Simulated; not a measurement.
**Cost against accuracy in the optics of KI**

How far do the settings move the optical read-outs of KI?

Main program and level: unnamed code; DFT, PBE, plane-wave PAW, default files, scalar-relativistic, independent-particle optical response without local fields.

In doubt: masses and optical values from hybrid runs of this build are listed as unsure, which bears on optical spectra.

**1. The starting structure**

Symmetry: Fm-3m, No. 225, cubic system. Conventional cell: a = 7.066 Å, b = 7.066 Å, c = 7.066 Å, α = 90.00°, β = 90.00°, γ = 90.00°. I has 6 K at 3.53 Å nearest. K has 6 I at 3.53 Å nearest. Farther neighbours and most contacts between anions are not listed.

**2. Spectrum**

The spectrum is a sum over vertical transitions between filled and empty bands at the fixed density, so many empty bands are needed.

input.yaml

```yaml
crystal:
  lattice:
    - [0.0, 3.532775, 3.532775]
    - [3.532775, 0.0, 3.532775]
    - [3.532775, 3.532775, 0.0]
  atoms:
    - { symbol: I, position: [0.5, 0.5, 0.5] }
    - { symbol: K, position: [0.0, 0.0, 0.0] }
kpoints:
  mp_grid: { grid: [6, 6, 6] }
scf:
  occupations: { method: fixed }
hamiltonian:
  xc: pbe
  pseudopotentials: { kind: paw }
output:
  optics:
    e_range: [0, 20]
    de: 0.05
    sigma: 0.1
    nscf_kmesh: { grid: [6, 6, 6] }
    bands: { spectra_wanted_up_to: 20 }
```

Launch:

```console
$ dft run input.yaml --threads 4 --pin off --max-ram 8192MiB --backend cpu --events-out ev --progress --plain --runs-dir out
```

Numbers of over 12 decimals in the logs are rounded to 6 here.

The program printed:

```text
[...]
Crystal: 2 atoms, lattice volume = 88.182 Å³
Basis set: ecut = 420 eV, 1759 PW (Γ)
Bands: 17, of which v1, the nominal top of the filled ones, is band 13 counted from 1 (12 counted from 0)
[...]
Space group: Fm-3m (ITA 225), of the structure as read, at distance tolerance 4.5e-5 Å
k-points: 16 of 216
[...]
preconditioner: auto → none  [insulator: Δε(μ)=3.960 eV  Ē_g=13.748 eV  n_scr=14 (ndim 8)  ℏωp=14.8 eV  f_vac=0.139  ε∞_Penn≈2.2]
[...]
SCF 1 converged in 9 iterations: F = -9053.689942 eV  dr2 = 6.41e-12
[...]
SCF converged after 9 iterations
Free energy (F): -9053.689942 eV
[...]
Fermi energy:    2.266727 eV
[...]
(head of the table of spectra)
# eps_inf(xx yy zz) = 3.239119 3.239119 3.239119
# eps_inf_bands = all
# eps_inf_summed_bands(xx yy zz) = 3.217264 3.217264 3.217264
# eps_inf_completed(xx yy zz) = 3.239119 3.239119 3.239119
# k_sum = mesh_cells
# eps2_relative_error = 0.0019
# eps_inf_relative_error = 0.0039
# f_sum_n_eff(xx yy zz) = 18.831717 18.831717 18.831717 of n_electrons = 26.000000
# f_sum_n_eff_momentum_only(xx yy zz) = 13.579106 13.579106 13.579106
# n_bands = 50
# n_bands_set_by = photon_energy
# valid_up_to_ev = 27.316886
# evaluated_top_ev = 74.100000
# all_electron_strengths = true
# band_completion = completed
# lanczos_steps = 5
# wanted_up_to_ev = 20.000000
# change_inside_cells = 0.0002 (estimated)
```

Wall time 4 s (4 threads of Intel Xeon Platinum 8488C (Sapphire Rapids), shared host); peak memory 0.74 GiB.

This step gave:

```
electronic dielectric constant ε∞, mean over x, y and z (by symmetry where fewer were run) : 3.239
absorption onset, first axis (α over 10⁴ cm⁻¹, or the direct gap if that lies higher)      : 3.968 eV
main peak of Im epsilon, first axis                                                        : 7.732 eV
centre of weight of the strongest loss peak in the window                                  : 10.22 eV
least direct gap on the mesh                                                               : 3.967 eV
bands summed                                                                               : 50
spectra valid up to                                                                        : 27.32 eV
program's estimate of the k-sum error in Im epsilon                                        : 0.19 %
electrons in the f-sum                                                                     : 18.83
```

The Im ε, any direction has structure finer than the step of the table below, so its rows give means over 0.5 eV, whole bins alone (the curve runs from 0 to 20 eV). Peaks (eV: height): 5.95: 6.63, 7.75: 6.82, 10.90: 1.47, 13.00: 1.77.

Table of Im ε, any direction by photon energy; means over each step:

photon energy (eV), Im ε, any direction and a bar:
```
      3.5       0.00 
      4.0       0.19 #
      4.5       0.68 ###
      5.0       1.07 #####
      5.5       3.22 ###############
      6.0       6.39 ##############################
      6.5       5.05 ########################
      7.0       3.52 #################
      7.5       5.42 #########################
      8.0       4.72 ######################
      8.5       3.43 ################
      9.0       2.95 ##############
      9.5       1.38 ######
     10.0       0.55 ###
     10.5       0.69 ###
     11.0       1.14 #####
     11.5       0.50 ##
     12.0       0.44 ##
     12.5       1.30 ######
     13.0       1.59 #######
     13.5       0.89 ####
     14.0       0.56 ###
     14.5       0.30 #
     15.0       0.29 #
     15.5       0.36 ##
     16.0       0.31 #
     16.5       0.25 #
     17.0       0.28 #
     17.5       0.47 ##
     18.0       0.58 ###
     18.5       0.61 ###
     19.0       0.75 ####
     19.5       0.90 ####
```

**3. Base functional on a coarse mesh, 6×6×6**

To tell the functional's effect from that of the sum over k, the base functional is repeated as a sum at the points of a coarse mesh.

input.yaml, the sections that differ from step 2:

```yaml
kpoints:
  mp_grid: { grid: [4, 4, 4] }
scf:
  occupations: { method: fixed }
  n_extra_bands: 12
output:
  optics:
    e_range: [0, 12]
    de: 0.05
    sigma: 0.2
    nscf_kmesh: { grid: [6, 6, 6] }
    kdotp_interpolation: "off"
    bands: scf
# crystal, hamiltonian: as in step 2
```

The program printed:

```text
[...]
Crystal: 2 atoms, lattice volume = 88.182 Å³
Basis set: ecut = 420 eV, 1759 PW (Γ)
Bands: 25, of which v1, the nominal top of the filled ones, is band 13 counted from 1 (12 counted from 0)
[...]
k-points: 8 of 64
[...]
SCF 1 converged in 10 iterations: F = -9053.689078 eV  dr2 = 3.67e-13
[...]
SCF converged after 10 iterations
Free energy (F): -9053.689078 eV
[...]
Fermi energy:    2.267797 eV
[...]
(head of the table of spectra)
# eps_inf(xx yy zz) = 3.136271 3.136271 3.136271
# eps_inf_bands = summed_by_request
# eps_inf_summed_bands(xx yy zz) = 3.136271 3.136271 3.136271
# k_sum = mesh_points (output.optics.kdotp_interpolation: off)
# eps_inf_relative_error = 0.0117
# f_sum_n_eff(xx yy zz) = 12.333476 12.333476 12.333476 of n_electrons = 26.000000
# f_sum_n_eff_momentum_only(xx yy zz) = 11.462487 11.462487 11.462487
# n_bands = 25
# valid_up_to_ev = 12.019269
# evaluated_top_ev = 57.900000
# all_electron_strengths = true
```

Wall time 1.3 s (4 threads); peak memory 0.4 GiB.

Numbers from this step:

* electronic dielectric constant ε∞, mean over x, y and z (by symmetry where fewer were run): 3.136
* least direct gap on the mesh: 3.966 eV
* bands summed: 25
* spectra valid up to: 12.02 eV
* electrons in the f-sum: 12.33

The sum runs over mesh points 0.26 Å⁻¹ apart with no interpolation, so peaks are partly noise of the mesh and static values carry its error.

The runs together. The Im ε by photon energy; read off at these points:

| photon energy (eV) | base run | base functional on a coarse mesh, 6×6×6 |
| --- | --- | --- |
| 3.0 | 0 | 0 |
| 4.0 | 0.158 | 0.303 |
| 5.0 | 1.05 | 0.751 |
| 6.0 | 6.60 | 4.53 |
| 6.2 | 6.59 | 7.17 |
| 7.0 | 3.42 | 4.05 |
| 7.8 | 6.56 | 6.28 |
| 8.0 | 4.56 | 5.50 |
| 9.0 | 3.11 | 2.70 |
| 10.0 | 0.565 | 0.508 |
| 11.0 | 1.29 | 1.05 |
| 12.0 | 0.333 | 0.278 |
| 13.0 | 1.77 | - |
| 14.0 | 0.560 | - |
| 15.0 | 0.280 | - |
| 16.0 | 0.309 | - |
| 17.0 | 0.260 | - |
| 18.0 | 0.582 | - |
| 19.0 | 0.749 | - |
| 19.4 | 0.936 | - |
| 20.0 | 0.805 | - |

ε∞ goes from 3.24 to 3.14 and the least direct gap stays at 3.97 eV, in 33 % of the base run's time. The lines are 0.2 eV wide here and 0.1 eV there, which moves peaks by itself. This run lacks the estimate for the higher bands; the summed bands alone gave 3.22 in the other.

**4. Hybrid HSE06**

A hybrid functional mixes in exact exchange, which opens the gap towards quasiparticle values at a higher cost.

This step: DFT, HSE06, plane-wave PAW, default files, scalar-relativistic, independent-particle optical response without local fields.

input.yaml: that of step 3 with these lines changed.

```diff
@@ -14,3 +14,3 @@
 hamiltonian:
-  xc: pbe
+  xc: hse06
   pseudopotentials: { kind: paw }
@@ -22,3 +22,2 @@
     nscf_kmesh: { grid: [6, 6, 6] }
-    kdotp_interpolation: "off"
     bands: scf
```

The program printed:

```text
[...]
Crystal: 2 atoms, lattice volume = 88.182 Å³
Basis set: ecut = 420 eV, 1759 PW (Γ)
Bands: 25, of which v1, the nominal top of the filled ones, is band 13 counted from 1 (12 counted from 0)
[...]
k-points: 8 of 64
[...]
SCF 3 converged in 7 iterations: F = -9059.425834 eV  dr2 = 1.16e-12
[...]
SCF 4 converged in 4 iterations: F = -9059.425834 eV  dr2 = 1.25e-12
[...]
Free energy (F): -9059.425834 eV
[...]
Fermi energy:    1.550741 eV
[...]
(head of the table of spectra)
# eps_inf(xx yy zz) = 2.758245 2.758245 2.758245
# eps_inf_bands = summed_by_request
# eps_inf_summed_bands(xx yy zz) = 2.758245 2.758245 2.758245
# k_sum = mesh_points (a hybrid's exchange is known at the k-points alone)
# f_sum_n_eff(xx yy zz) = 13.474561 13.474561 13.474561 of n_electrons = 26.000000
# f_sum_n_eff_momentum_only(xx yy zz) = 9.984044 9.984044 9.984044
# n_bands = 25
# valid_up_to_ev = 10.152343
# loss_band_truncation_warned_of = loss_summed_bands_xx loss_summed_bands_yy loss_summed_bands_zz
# evaluated_top_ev = 61.700000
# all_electron_strengths = true
```

The job ended after 2.1 min (4 threads; peak memory 1.2 GiB).

This step gave:

| Item | Value |
| --- | --- |
| electronic dielectric constant ε∞, mean over x, y and z (by symmetry where fewer were run) | 2.758 |
| least direct gap on the mesh | 4.966 eV |
| spectra valid up to | 10.15 eV |
| electrons in the f-sum | 13.47 |

The sum runs over mesh points 0.26 Å⁻¹ apart with no interpolation, so peaks are partly noise of the mesh and static values carry its error.

The runs together. Im ε against photon energy; read off at these points:

| photon energy (eV) | yardstick | hybrid HSE06 |
| --- | --- | --- |
| 3.250 | 0 | 0 |
| 3.500 | 0.00135 | 0 |
| 3.750 | 0.0965 | 0 |
| 4.000 | 0.303 | 0 |
| 4.250 | 0.0537 | 0 |
| 4.500 | 0.582 | 0.00109 |
| 4.750 | 1.80 | 0.0772 |
| 5.000 | 0.751 | 0.239 |
| 5.250 | 0.748 | 0.0411 |
| 5.500 | 4.09 | 0.448 |
| 5.650 | 6.27 | 1.22 |
| 5.750 | 5.81 | 1.48 |
| 6.000 | 4.53 | 0.733 |
| 6.250 | 7.21 | 0.577 |
| 6.500 | 4.25 | 3.12 |
| 6.750 | 5.43 | 5.52 |
| 6.800 | 5.44 | 5.04 |
| 7.000 | 4.05 | 3.70 |
| 7.250 | 3.41 | 6.54 |
| 7.500 | 4.19 | 3.94 |
| 7.750 | 6.25 | 4.32 |
| 7.800 | 6.28 | 4.66 |
| 8.000 | 5.50 | 4.50 |
| 8.250 | 2.95 | 2.95 |
| 8.500 | 3.46 | 3.04 |
| 8.650 | 4.18 | 3.55 |
| 8.750 | 3.94 | 4.64 |
| 8.950 | 2.84 | 5.86 |
| 9.000 | 2.70 | 5.82 |
| 9.250 | 2.38 | 4.56 |
| 9.500 | 1.12 | 2.66 |
| 9.750 | 0.859 | 3.10 |
| 10.000 | 0.508 | 3.44 |
| 10.250 | 0.499 | - |
| 10.500 | 0.518 | - |
| 10.750 | 1.45 | - |
| 11.000 | 1.05 | - |
| 11.250 | 0.572 | - |
| 11.500 | 0.570 | - |
| 11.750 | 0.461 | - |
| 12.000 | 0.278 | - |

Against “base functional on a coarse mesh, 6×6×6”: ε∞ goes from 3.14 to 2.76 and the least direct gap goes from 3.97 to 4.97 eV, at 95 times that run's time.

**5. Functional LDA**

Another local or semilocal functional on the same cell shows how much of the result is the choice of functional.

This step: DFT, LDA, plane-wave PAW, default files, scalar-relativistic, independent-particle optical response without local fields.

input.yaml

```yaml
crystal:
  lattice:
    - [0.0, 3.532775, 3.532775]
    - [3.532775, 0.0, 3.532775]
    - [3.532775, 3.532775, 0.0]
  atoms:
    - { symbol: I, position: [0.5, 0.5, 0.5] }
    - { symbol: K, position: [0.0, 0.0, 0.0] }
kpoints:
  mp_grid: { grid: [6, 6, 6] }
scf:
  occupations: { method: fixed }
hamiltonian:
  xc: lda
  pseudopotentials: { kind: paw }
output:
  optics:
    e_range: [0, 20]
    de: 0.05
    sigma: 0.1
    nscf_kmesh: { grid: [6, 6, 6] }
    bands: { spectra_wanted_up_to: 20 }
```

The program printed:

```text
[...]
Crystal: 2 atoms, lattice volume = 88.182 Å³
Basis set: ecut = 420 eV, 1759 PW (Γ)
Bands: 17, of which v1, the nominal top of the filled ones, is band 13 counted from 1 (12 counted from 0)
[...]
k-points: 16 of 216
[...]
SCF 1 converged in 9 iterations: F = -8855.056220 eV  dr2 = 1.45e-13
[...]
SCF converged after 9 iterations
Free energy (F): -8855.056220 eV
[...]
Fermi energy:    1.998413 eV
[...]
(head of the table of spectra)
# eps_inf(xx yy zz) = 3.388531 3.388531 3.388531
# eps_inf_bands = all
# eps_inf_summed_bands(xx yy zz) = 3.367235 3.367235 3.367235
# eps_inf_completed(xx yy zz) = 3.388531 3.388531 3.388531
# k_sum = mesh_cells
# eps2_relative_error = 0.0019
# eps_inf_relative_error = 0.0039
# f_sum_n_eff(xx yy zz) = 19.064512 19.064512 19.064512 of n_electrons = 26.000000
# f_sum_n_eff_momentum_only(xx yy zz) = 13.642713 13.642713 13.642713
# n_bands = 51
# n_bands_set_by = photon_energy
# valid_up_to_ev = 27.763109
# evaluated_top_ev = 74.050000
# all_electron_strengths = true
# band_completion = completed
# lanczos_steps = 5
# wanted_up_to_ev = 20.000000
# change_inside_cells = 0.0002 (estimated)
```

Elapsed: 4.3 s, on 4 threads; peak memory 0.74 GiB; 15 s of CPU time.

Numbers from this step:

| Property | Result |
| --- | --- |
| electronic dielectric constant ε∞, mean over x, y and z (by symmetry where fewer were run) | 3.389 |
| absorption onset, first axis (α over 10⁴ cm⁻¹, or the direct gap if that lies higher) | 3.609 eV |
| main peak of Im epsilon, first axis | 5.891 eV |
| centre of weight of the strongest loss peak in the window | 10.09 eV |
| photocurrent from vertical transitions in a film 500 nm thick on a perfect mirror (two passes), AM1.5G, no front reflection, all carriers collected | 0.2614 mA/cm² |
| least direct gap on the mesh | 3.606 eV |
| bands summed | 51 |
| spectra valid up to | 27.76 eV |
| electrons in the f-sum | 19.06 |

The Im ε has structure finer than the step of the table below, so its rows give means over 0.5 eV, whole bins alone (the curve runs from 0 to 20 eV). Peaks (eV: height): base run 5.95: 6.63, 7.75: 6.82, 10.90: 1.47, 13.00: 1.77; functional LDA 5.90: 6.96, 7.55: 6.76, 10.75: 1.41, 13.00: 1.86.

The runs together. Table of Im ε by photon energy; means over each step:

| photon energy (eV) | base run | functional LDA |
| --- | --- | --- |
| 3.0 | 0 | 0 |
| 3.5 | 6.9e-6 | 0.0827 |
| 4.0 | 0.193 | 0.616 |
| 4.5 | 0.681 | 0.986 |
| 5.0 | 1.07 | 1.84 |
| 5.5 | 3.22 | 5.44 |
| 6.0 | 6.39 | 6.44 |
| 6.5 | 5.05 | 3.92 |
| 7.0 | 3.52 | 3.83 |
| 7.5 | 5.42 | 6.04 |
| 8.0 | 4.72 | 3.57 |
| 8.5 | 3.43 | 3.52 |
| 9.0 | 2.95 | 2.44 |
| 9.5 | 1.38 | 0.953 |
| 10.0 | 0.551 | 0.506 |
| 10.5 | 0.689 | 0.901 |
| 11.0 | 1.14 | 0.816 |
| 11.5 | 0.504 | 0.381 |
| 12.0 | 0.438 | 0.428 |
| 12.5 | 1.30 | 1.27 |
| 13.0 | 1.59 | 1.63 |
| 13.5 | 0.894 | 0.878 |
| 14.0 | 0.562 | 0.555 |
| 14.5 | 0.297 | 0.284 |
| 15.0 | 0.289 | 0.313 |
| 15.5 | 0.359 | 0.357 |
| 16.0 | 0.306 | 0.320 |
| 16.5 | 0.251 | 0.301 |
| 17.0 | 0.279 | 0.451 |
| 17.5 | 0.470 | 0.594 |
| 18.0 | 0.582 | 0.568 |
| 18.5 | 0.612 | 0.730 |
| 19.0 | 0.747 | 0.864 |
| 19.5 | 0.895 | 0.817 |

ε∞ goes from 3.24 to 3.39, the least direct gap goes from 3.97 to 3.61 eV, the onset goes from 3.97 to 3.61 eV and the main peak, at 7.73 eV before, now lies at 5.89 eV (another peak of like height takes the lead), at about the same cost.

[end of part 1 of 2]

[Logs are printed without paths, hosts, clocks, repeated set-up lines and the standing remarks that a program may print on its own settings, such as how far it seeks lower states.]

[Hosts, paths, dates, database ids (printed as entryN), source tags and the programs' standing remarks are cut or masked in the printed files.]
